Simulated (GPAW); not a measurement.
The Li K edge of atom 2 in LiPd (P-6m2), with 6 Pd at 2.61 Å and 6 Li at 2.77 Å (anticuboctahedral, as in hcp, site symmetry -6m2), was computed in 2 ways: excited-electron core hole (neutral cell) and no core hole. Program and functional: GPAW, LDA, Gaussian full width 0.9 eV up to 4 eV, rising linearly to 3.5 eV at 25 eV; cells of 2 and 16 atoms (the run without a hole in the smaller).

Each run is counted from its own lowest empty level or Fermi level and scaled to a mean of 1 over its first 20 eV.

```csv
E (eV),run 1,run 2
-2.0,0.00,0.00
-1.5,0.00,0.00
-1.0,0.00,0.00
-0.5,0.02,0.09
0.0,0.13,0.48
0.5,0.41,1.06
1.0,0.57,1.32
1.5,0.73,1.32
2.0,0.92,1.15
2.5,0.88,0.88
3.0,0.55,0.63
3.5,0.65,0.71
4.0,0.72,0.79
4.5,0.57,0.59
5.0,0.34,0.57
5.5,0.29,0.87
6.0,0.48,1.19
6.5,0.76,1.31
7.0,0.90,1.32
7.5,0.87,1.31
8.0,0.84,1.33
8.5,0.89,1.36
9.0,0.92,1.43
9.5,0.89,1.53
10.0,0.89,1.61
10.5,1.04,1.67
11.0,1.35,1.64
11.5,1.67,1.48
12.0,1.85,1.25
12.5,1.86,1.03
13.0,1.76,0.90
13.5,1.62,0.83
14.0,1.51,0.81
14.5,1.42,0.80
15.0,1.36,0.77
15.5,1.30,0.72
16.0,1.24,0.66
16.5,1.17,0.62
17.0,1.10,0.61
17.5,1.05,0.63
18.0,1.01,0.64
18.5,1.00,0.66
19.0,0.99,0.65
19.5,0.99,0.63
20.0,0.97,0.61
20.5,0.94,0.58
21.0,0.91,0.55
21.5,0.86,0.52
22.0,0.81,0.49
22.5,0.75,0.48
23.0,0.69,0.46
23.5,0.64,0.45
24.0,0.60,0.45
24.5,0.56,0.46
25.0,0.54,0.47
25.5,0.53,0.48
26.0,0.53,0.49
26.5,0.53,0.50
27.0,0.54,0.51
27.5,0.54,0.52
28.0,0.53,0.53
28.5,0.53,0.54
29.0,0.52,0.56
29.5,0.52,0.58
30.0,0.53,0.60
30.5,0.55,0.62
31.0,0.58,0.63
31.5,0.60,0.63
32.0,0.62,0.62
```

**Question.** Which run is which?

Run 1: no core hole (area from −2 to 6 eV 3.5, main maxima 2.2 eV (0.96), 3.9 eV (0.73), 7.1 eV (0.90) and 12.3 eV (1.87)). Run 2: excited-electron core hole (neutral cell) (area from −2 to 6 eV 5.5, main maxima 1.2 eV (1.34), 3.9 eV (0.80), 10.6 eV (1.68) and 18.6 eV (0.66)). With each curve scaled to its own mean, the area from −2 to 6 eV with the hole is 5.5 against 3.5, and the centre of weight from −1 to 20 eV moves by -2.2 eV: the hole pulls the absorber's empty states down.

Measured cost of the runs behind these results (GPAW, LDA, LiPd, cutoff 500 eV), all on 4 MPI ranks of Intel Xeon Platinum 8488C (Sapphire Rapids), shared host:

| run | atoms | k-mesh | spectrum's k-mesh | empty bands | core hole | wall time |
| --- | --- | --- | --- | --- | --- | --- |
| SCF | 2 | 10×10×6 | – | – | – | 13 s |
| core-level spectrum | 2 | 14×14×8 | 9×9×6 | 25 | – | 23 s |
| core-level spectrum | 16 | 4×4×4 | 4×4×4 | 173 | XCH | 4 min |

[Banner, clock and machine lines of the logs are left out without a mark of their own.]

[Logs are printed without paths, hosts, clocks, repeated set-up lines and the standing remarks that a program may print on its own settings, such as how far it seeks lower states.]

[Hosts, paths, dates, database ids (printed as entryN), source tags and the programs' standing remarks are cut or masked in the printed files.]

[Lists of maxima count a maximum above −3 eV only where it reaches 4 % of the highest in the window and stands out from its surroundings by 2 % of it (1.5 % where it reaches 55 %); shoulders and weaker maxima are passed over, and of the rest the first, up to two pre-edge ones and the few strongest are named.]
